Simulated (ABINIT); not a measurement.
## WN2 (P-6m2): a self-consistent loop beyond G0W0, cycle by cycle

Wanted: G0W0 and self-consistent gaps of WN2 (P-6m2), with the cost of the cycles.

Calculated with ABINIT 10.8.3; LDA and many-body steps on it, plane waves.

## 1. The starting structure

The structure is hexagonal, space group P-6m2 (No. 187). The conventional cell has a = 2.916 Å, b = 2.916 Å, c = 3.901 Å, α = 90.00°, β = 90.00°, γ = 120.00°. W has 6 N at 2.09 Å nearest. N has 1 N at 1.42 Å and 3 W at 2.09 Å nearest. Farther neighbours and most contacts between anions are not listed.

The cell and positions are those that the Materials Project relaxed with its own functionals (PBE, PBE+U or r2SCAN), kept fixed. Spin-orbit coupling is left out unless a step names it.

## 2. Empty states on the mesh, 3×3×4 mesh, 27 bands

This step: ABINIT 10.8.3; DFT, LDA, plane waves, norm-conserving pseudopotentials.

The sums over transitions need many empty states on a uniform mesh; this step solves for them.

run.abi reads:

```
acell 3*1.0 Angstrom
rprim 
  2.916411721865 -0.000000000017 0.000000000000
  -1.458205860918 2.525686639039 0.000000000000
  0.000000000000 0.000000000000 3.901108730000
ntypat 2
znucl 74 7
natom 3
typat 1 2 2
xred 
  0.666666666667 0.333333333333 0.500000000000
  0.000000000000 -0.000000000000 0.818249040000
  0.000000000000 -0.000000000000 0.181750960000
pp_dirpath "pseudos"
pseudos "W.upf, N.upf"
ecut 36
ngkpt 3 3 4
nshiftk 1
shiftk 0 0 0
kptopt 1
chksymbreak 0
iscf -2
irdden 1
istwfk *1
nband 27
nbdbuf 4
tolwfr 1e-09
nstep 60
prtvol 0
indata_prefix "in"
outdata_prefix "out"
tmpdata_prefix "tmp"
```

On the command line:

```
$ OMP_NUM_THREADS=1 mpirun -n 4 abinit run.abi > log
```

Numbers of over 12 decimals in the logs are rounded to 6 here.

Log:

```text
.Version 10.8.3 of ABINIT. v10.8.2 released Aug 2026.

 Symmetries : space group P-6 m 2 (#187); Bravais hP (primitive hexag.)
[... echo of the input left out ...]
== DATASET  1 ==================================================================
-   mpi_nproc: 4, omp_nthreads: 1 (-1 if OMP is not activated)

--- !DatasetInfo
iteration_state: {dtset: 1, }
dimensions: {natom: 3, nkpt: 9, mband: 27, nsppol: 1, nspinor: 1, nspden: 1, mpw: 2041, }
cutoff_energies: {ecut:  36.0, pawecutdg:  -1.0, }
[...]
0.29909    0.44523    0.44523    0.47939    0.57168    0.57168    0.65309    0.67890
   0.67890    0.83292    1.04649    1.05208    1.10073    1.10073    1.18769    1.41027
   1.45126    1.48978    1.48986
 prteigrs : prtvol=0 or 1, do not print more k-points.

== END DATASET(S) ==============================================================
================================================================================

 -outvars: echo values of variables after computation  --------
            nband          27
             nkpt           9
          spgroup         187
 [... the other variables as echoed above ...]

 Calculation completed.
```

The job ended after 4.7 s (4 MPI ranks of Arm Neoverse V1, shared host; peak memory 0.23 GiB; 18 s of CPU time).

Numbers from this step:

| Property | Result |
| --- | --- |
| gap | 1.260 eV |
| k of the valence top | 0.3333, 0.3333, 0.5 |
| k of the conduction bottom | 0.3333, 0.3333, 0 |
| least direct gap | 1.652 eV |
| k points computed | 9 |
| lowest point of the top converged band, above the valence top | 17.40 eV |

On this mesh the gap is 1.260 eV.

The density comes from a self-consistent run that is not shown.

## 3. Screening, 3×3×4 mesh, 23 bands, screening to 87.1 eV

The RPA dielectric matrix is built and inverted for each q.

This step: RPA screening on LDA, plane waves, norm-conserving pseudopotentials.

run.abi, as its differences from that of step 2:

```diff
@@ -21,10 +21,11 @@
 chksymbreak 0
-iscf -2
-irdden 1
 istwfk *1
-nband 27
-nbdbuf 4
-tolwfr 1e-09
-nstep 60
-prtvol 0
+occopt 1
+irdwfk 1
+optdriver 3
+nband 23
+ecuteps 3.2
+inclvkb 2
+awtr 1
+symchi 1
 indata_prefix "in"
```

Log:

```text
.Version 10.8.3 of ABINIT. v10.8.2 released Aug 2026.

 Symmetries : space group P-6 m 2 (#187); Bravais hP (primitive hexag.)
[... echo of the input left out ...]
== DATASET  1 ==================================================================
-   mpi_nproc: 4, omp_nthreads: 1 (-1 if OMP is not activated)

--- !DatasetInfo
iteration_state: {dtset: 1, }
dimensions: {natom: 3, nkpt: 9, mband: 23, nsppol: 1, nspinor: 1, nspden: 1, mpw: 2041, }
cutoff_energies: {ecut:  36.0, pawecutdg:  -1.0, }
electrons: {nelect:   2.40000000E+01, charge:   0.00000000E+00, occopt:   1.00000000E+00, tsmear:   1.00000000E-02, }

 SCREENING: Calculation of the susceptibility and dielectric matrices

 Based on a program developped by R.W. Godby, V. Olevano, G. Onida, and L. Reining.
 Incorporated in ABINIT by V. Olevano, G.-M. Rignanese, and M. Torrent.
.Using double precision arithmetic ; gwpc =  8

[... cell and pseudopotentials left out ...]
--------------------------------------------------------------------------------

 ==== K-mesh for the wavefunctions ====
 Number of points in the irreducible wedge :     9
[... list of points left out ...]
 Together with 12 symmetry operations and time-reversal symmetry
 yields    36 points in the full Brillouin Zone.

 ==== Q-mesh for the screening function ====
 Number of points in the irreducible wedge :     9
[... list of points left out ...]
 Together with 12 symmetry operations and time-reversal symmetry
 yields    36 points in the full Brillouin Zone.

 setmesh: FFT mesh size selected  =    18x   18x   25
          total number of points  =         8100

 vcoul_init : cutoff-mode = AUXILIARY_FUNCTION
 q-points for optical limit:   1
     1)      0.000010    0.000020    0.000030

- screening: taking advantage of time-reversal symmetry
- Maximum band index for partially occupied states nbvw = 12
- Remaining bands to be divided among processors   nbcw = 11
- Number of bands treated by each node ~2

 Number of electrons calculated from density =   24.0000; Expected =   24.0000
 average of density, n =  0.123765
 r_s =    1.2448
 omega_plasma =   33.9355 [eV]

 calculating chi0 at frequencies [eV] :
  1    0.000000E+00    0.000000E+00
  2    0.000000E+00    3.393554E+01

--------------------------------------------------------------------------------
  q-point number  1        q = ( 0.000000, 0.000000, 0.000000) [r.l.u.]
--------------------------------------------------------------------------------
[... chi0 elements left out ...]
 For q-point:  0.000010 0.000020 0.000030
  dielectric constant =  17.1663
  dielectric constant without local fields =  18.4095

  Average fulfillment of the sum rule on Im[epsilon] for q-point    1 :     26.49  [%]
[... wings left out ...]
  q-point number  2        q = ( 0.333333, 0.000000, 0.000000) [r.l.u.]
--------------------------------------------------------------------------------
[... chi0 elements left out ...]
  Average fulfillment of the sum rule on Im[epsilon] for q-point    2 :     44.07  [%]

 [... 7 further q-points ...]
```

Run time: 3.3 s. Hardware: 4 MPI ranks; peak memory 0.36 GiB.

This step gave:

```
ε∞ with local fields, on this mesh, along the program's q direction : 17.17
the same without local fields                                       : 18.41
plasma frequency                                                    : 33.94 eV
plane waves in the screening matrix                                 : 53
```

Local fields lower ε∞ by 7 %. On a Γ-centred mesh this coarse the value itself is usually too large, while a short band sum pulls it down.

## 4. G0W0

The self-energy is evaluated for the states that the input lists, and the levels follow from it, in one-shot runs by the linearised quasiparticle equation.

This step: G0W0 on LDA, plane waves, norm-conserving pseudopotentials.

run.abi, as its differences from that of step 3:

```diff
@@ -24,8 +24,19 @@
 irdwfk 1
-optdriver 3
+optdriver 4
 nband 23
+gwcalctyp 0
+ecutsigx 36
+symsigma 1
+nkptgw 3
+kptgw 
+  0.3333333333 0.3333333333 0.5000000000
+  0.3333333333 0.3333333333 0.0000000000
+  0.0000000000 0.0000000000 0.0000000000
+bdgw 
+  11 14
+  11 14
+  10 14
 ecuteps 3.2
-inclvkb 2
-awtr 1
-symchi 1
+irdscr 1
+ppmodel 1
 indata_prefix "in"
```

Log:

```text
.Version 10.8.3 of ABINIT. v10.8.2 released Aug 2026.

 Symmetries : space group P-6 m 2 (#187); Bravais hP (primitive hexag.)
[... echo of the input left out ...]
== DATASET  1 ==================================================================
-   mpi_nproc: 4, omp_nthreads: 1 (-1 if OMP is not activated)

--- !DatasetInfo
iteration_state: {dtset: 1, }
dimensions: {natom: 3, nkpt: 9, mband: 23, nsppol: 1, nspinor: 1, nspden: 1, mpw: 2041, }
cutoff_energies: {ecut:  36.0, pawecutdg:  -1.0, }
electrons: {nelect:   2.40000000E+01, charge:   0.00000000E+00, occopt:   1.00000000E+00, tsmear:   1.00000000E-02, }

 SIGMA: Calculation of the GW corrections

 Based on a program developped by R.W. Godby, V. Olevano, G. Onida, and L. Reining.
 Incorporated in ABINIT by V. Olevano, G.-M. Rignanese, and M. Torrent.
.Using double precision arithmetic ; gwpc =  8

[... cell and pseudopotentials left out ...]
--------------------------------------------------------------------------------

 ==== K-mesh for the wavefunctions ====
 Number of points in the irreducible wedge :     9
[... list of points left out ...]
 Together with 12 symmetry operations and time-reversal symmetry
 yields    36 points in the full Brillouin Zone.

 ==== Q-mesh for screening function ====
 Number of points in the irreducible wedge :     9
[... list of points left out ...]
 Together with 12 symmetry operations and time-reversal symmetry
 yields    36 points in the full Brillouin Zone.

 vcoul_init : cutoff-mode = AUXILIARY_FUNCTION
 q-points for optical limit:   1
     1)      0.000010    0.000020    0.000030
 setmesh: FFT mesh size selected  =    25x   25x   40
          total number of points  =        25000

 Number of electrons calculated from density =   24.0000; Expected =   24.0000
 average of density, n =  0.123765
 r_s =    1.2448
 omega_plasma =   33.9355 [eV]

 === KS Band Gaps ===
  >>>> For spin  1
   Minimum direct gap =   1.6519 [eV], located at k-point      :   0.3333  0.3333  0.5000
   Fundamental gap    =   1.2604 [eV], Top of valence bands at :   0.3333  0.3333  0.5000
                                       Bottom of conduction at :   0.3333  0.3333  0.0000
 SIGMA fundamental parameters:
 PLASMON POLE MODEL  1
 number of plane-waves for SigmaX                 2041
 number of plane-waves for SigmaC and W             53
 number of plane-waves for wavefunctions          2041
 number of bands                                    23
 number of independent spin polarizations            1
 number of spinorial components                      1
 number of k-points in IBZ                           9
 number of q-points in IBZ                           9
 number of symmetry operations                      12
 number of k-points in BZ                           36
 number of q-points in BZ                           36
 number of frequencies for dSigma/dE                 9
 frequency step for dSigma/dE [eV]                0.25
 number of omega for Sigma on real axis              0
 max omega for Sigma on real axis  [eV]           0.00
 zcut for avoiding poles [eV]                     0.10

 EPSILON^-1 parameters (SCR file):
 dimension of the eps^-1 matrix on file             53
 dimension of the eps^-1 matrix used                53
 number of plane-waves for wavefunctions          2041
 number of bands                                    23
 number of q-points in IBZ                           9
 number of frequencies                               2
 number of real frequencies                          1
 number of imag frequencies                          1

 matrix elements of self-energy operator (all in [eV])

 Perturbative Calculation

--- !SelfEnergy_ee
iteration_state: {dtset: 1, }
kpoint     : [   0.333,    0.333,    0.500, ]
spin       : 1
KS_gap     :    1.652
QP_gap     :    2.044
Delta_QP_KS:    0.393
data: !SigmaeeData |
     Band     E0 <VxcDFT>   SigX SigC(E0)      Z dSigC/dE  Sig(E)    E-E0       E
       11  10.580 -15.275 -17.954   3.654   0.807  -0.240 -14.489   0.786  11.366
       12  14.224 -17.990 -18.782   2.522   0.810  -0.235 -16.589   1.401  15.625
       13  15.875 -17.786 -12.303  -3.285   0.816  -0.225 -15.992   1.793  17.669
       14  16.050 -17.592 -12.518  -2.619   0.818  -0.222 -15.584   2.009  18.059

--- !SelfEnergy_ee
iteration_state: {dtset: 1, }
kpoint     : [   0.333,    0.333,    0.000, ]
spin       : 1
KS_gap     :    2.046
QP_gap     :    2.860
Delta_QP_KS:    0.815
data: !SigmaeeData |
     Band     E0 <VxcDFT>   SigX SigC(E0)      Z dSigC/dE  Sig(E)    E-E0       E
       11  12.821 -16.371 -17.254   2.436   0.817  -0.225 -15.102   1.269  14.090
       12  13.438 -17.775 -20.404   4.037   0.802  -0.247 -16.646   1.129  14.567
[...]
--- !SelfEnergy_ee
iteration_state: {dtset: 1, }
kpoint     : [   0.000,    0.000,    0.000, ]
spin       : 1
KS_gap     :    2.511
QP_gap     :    3.088
Delta_QP_KS:    0.577
data: !SigmaeeData |
     Band     E0 <VxcDFT>   SigX SigC(E0)      Z dSigC/dE  Sig(E)    E-E0       E
[...]
12  13.045 -16.557 -17.248   2.405   0.818  -0.222 -15.154   1.403  14.448
       13  15.556 -17.597 -12.717  -2.454   0.816  -0.225 -15.617   1.980  17.536
       14  15.556 -17.597 -12.717  -2.454   0.816  -0.225 -15.617   1.980  17.536

== END DATASET(S) ==============================================================
================================================================================

 -outvars: echo values of variables after computation  --------
           etotal      0.0000000000E+00
            nband          23
             nkpt           9
          spgroup         187
 [... the other variables as echoed above ...]

 Calculation completed.
```

It took 2.7 s on 4 MPI ranks; peak memory 0.09 GiB.

Numbers from this step:

| Item | Value |
| --- | --- |
| G0W0 gap on the points computed | 1.802 eV |
| starting gap on the mesh | 1.260 eV |
| k of the valence top | 0.3333, 0.3333, 0.5 |
| k of the conduction bottom | 0.3333, 0.3333, 0 |
| Z at the valence top | 0.81 |
| Z at the conduction bottom | 0.819 |
| least direct G0W0 gap on the computed points | 2.044 eV |

The gap on the mesh goes from 1.26 eV to 1.80 eV, a correction of +0.54 eV.

## 5. QSGW, cycle 1

This step: QSGW on LDA, plane waves, norm-conserving pseudopotentials.

run.abi, as its differences from that of step 4:

```diff
@@ -26,14 +26,26 @@
 nband 23
-gwcalctyp 0
+gwcalctyp 28
 ecutsigx 36
-symsigma 1
-nkptgw 3
+symsigma 0
+nkptgw 9
 kptgw 
+  0.0000000000 0.0000000000 0.0000000000
+  0.3333333333 0.0000000000 0.0000000000
+  0.3333333333 0.3333333333 0.0000000000
+  0.0000000000 0.0000000000 0.2500000000
+  0.3333333333 0.0000000000 0.2500000000
+  0.3333333333 0.3333333333 0.2500000000
+  0.0000000000 0.0000000000 0.5000000000
+  0.3333333333 0.0000000000 0.5000000000
   0.3333333333 0.3333333333 0.5000000000
-  0.3333333333 0.3333333333 0.0000000000
-  0.0000000000 0.0000000000 0.0000000000
 bdgw 
-  11 14
-  11 14
-  10 14
+  6 18
+  6 18
+  6 18
+  6 18
+  6 18
+  6 18
+  6 18
+  6 18
+  6 18
 ecuteps 3.2
@@ -41,2 +53,3 @@
 ppmodel 1
+rhoqpmix 0.3
 indata_prefix "in"
```

Log:

```text
.Version 10.8.3 of ABINIT. v10.8.2 released Aug 2026.

 Symmetries : space group P-6 m 2 (#187); Bravais hP (primitive hexag.)
[... echo of the input left out ...]
== DATASET  1 ==================================================================
-   mpi_nproc: 4, omp_nthreads: 1 (-1 if OMP is not activated)

--- !DatasetInfo
iteration_state: {dtset: 1, }
dimensions: {natom: 3, nkpt: 9, mband: 23, nsppol: 1, nspinor: 1, nspden: 1, mpw: 2041, }
cutoff_energies: {ecut:  36.0, pawecutdg:  -1.0, }
electrons: {nelect:   2.40000000E+01, charge:   0.00000000E+00, occopt:   1.00000000E+00, tsmear:   1.00000000E-02, }

 SIGMA: Calculation of the GW corrections

 Based on a program developped by R.W. Godby, V. Olevano, G. Onida, and L. Reining.
 Incorporated in ABINIT by V. Olevano, G.-M. Rignanese, and M. Torrent.
.Using double precision arithmetic ; gwpc =  8

[... cell and pseudopotentials left out ...]
--------------------------------------------------------------------------------

 ==== K-mesh for the wavefunctions ====
 Number of points in the irreducible wedge :     9
[... list of points left out ...]
 Together with 12 symmetry operations and time-reversal symmetry
 yields    36 points in the full Brillouin Zone.

 ==== Q-mesh for screening function ====
 Number of points in the irreducible wedge :     9
[... list of points left out ...]
 Together with 12 symmetry operations and time-reversal symmetry
 yields    36 points in the full Brillouin Zone.

 vcoul_init : cutoff-mode = AUXILIARY_FUNCTION
 q-points for optical limit:   1
     1)      0.000010    0.000020    0.000030
 setmesh: FFT mesh size selected  =    25x   25x   40
          total number of points  =        25000

 Number of electrons calculated from density =   24.0000; Expected =   24.0000
[...]
spin       : 1
KS_gap     :    3.820
QP_gap     :    4.544
Delta_QP_KS:    0.724
data: !SigmaeeData |
     Band     E_DFT   <VxcDFT>   E(N-1)  <Hhartree>   SigX  SigC[E(N-1)]    Z     dSigC/dE  Sig[E(N)]  DeltaE  E(N)_pert E(N)_diago
[...]
--- !SelfEnergy_ee
iteration_state: {dtset: 1, }
kpoint     : [   0.333,    0.333,    0.500, ]
spin       : 1
KS_gap     :    1.652
QP_gap     :    2.119
Delta_QP_KS:    0.467
data: !SigmaeeData |
     Band     E_DFT   <VxcDFT>   E(N-1)  <Hhartree>   SigX  SigC[E(N-1)]    Z     dSigC/dE  Sig[E(N)]  DeltaE  E(N)_pert E(N)_diago
[...]
17    23.181   -18.914    23.181    42.096   -10.849    -5.112     1.000     0.000   -15.961     2.953    26.134    26.138
       18    25.555   -12.802    25.555    38.357    -5.849    -4.175     1.000     0.000   -10.024     2.778    28.333    28.338

 New Fermi energy :        6.213173E-01 Ha ,    1.690691E+01 eV

 === QP Band Gaps ===
  >>>> For spin  1
   Minimum direct gap =   2.1288 [eV], located at k-point      :   0.3333  0.3333  0.5000
   Fundamental gap    =   1.9001 [eV], Top of valence bands at :   0.3333  0.3333  0.5000
                                       Bottom of conduction at :   0.3333  0.3333  0.0000

 writing QP data on file : out_QPS

 Convergence of QP corrections
 >>>>> For spin  1 <<<<<
.  kptgw no:  1; Maximum DeltaE = (   2.428   0.000) for band index: 13
.  kptgw no:  2; Maximum DeltaE = (   2.558   0.000) for band index: 13
.  kptgw no:  3; Maximum DeltaE = (   2.373   0.000) for band index: 13
[...]
.  kptgw no:  8; Maximum DeltaE = (   1.415   0.000) for band index: 11
.  kptgw no:  9; Maximum DeltaE = (   1.730  -0.000) for band index: 12

== END DATASET(S) ==============================================================
================================================================================

 -outvars: echo values of variables after computation  --------
           etotal      0.0000000000E+00
            nband          23
             nkpt           9
          spgroup         187
 [... the other variables as echoed above ...]

 Calculation completed.
```

The job ended after 12 s (4 MPI ranks; peak memory 0.54 GiB).

Numbers from this step:

```yaml
quasiparticle_gap_on_the_mesh: 1.900 eV
gap_of_the_density_functional_on_the_mesh: 1.260 eV
k_of_the_valence_top: 0.3333, 0.3333, 0.5
k_of_the_conduction_bottom: 0.3333, 0.3333, 0
z_at_the_valence_top: 1
z_at_the_conduction_bottom: 1
least_direct_quasiparticle_gap_on_the_computed_points: 2.129 eV
```

Against G0W0 in ABINIT (3×3×4 mesh, 23 bands, screening to 87.1 eV, Godby-Needs plasmon pole), the gap moves by +0.098 eV.

[end of part 1 of 3]

[Paths, hosts, dates, memory and timing lines, banners, echoed tables and standing remarks are left out of the program output.]

[Logs are printed without paths, hosts, clocks, repeated set-up lines and the standing remarks that a program may print on its own settings, such as how far it seeks lower states.]

[Runs of the session that timed out or met a known fault of the program may be left out.]

[Hosts, paths, dates, database ids (printed as entryN), source tags and the programs' standing remarks are cut or masked in the printed files.]

[G0W0 gaps are taken among the corrected bands and points alone; a level outside them can change the order at an edge.]

[Where the unnamed code stands beside ABINIT at settings called matched, ABINIT's density can come from a denser mesh and the files from another edition; pairs whose starting gaps differed by over 0.03 eV were left out, so agreement reads better than it is.]
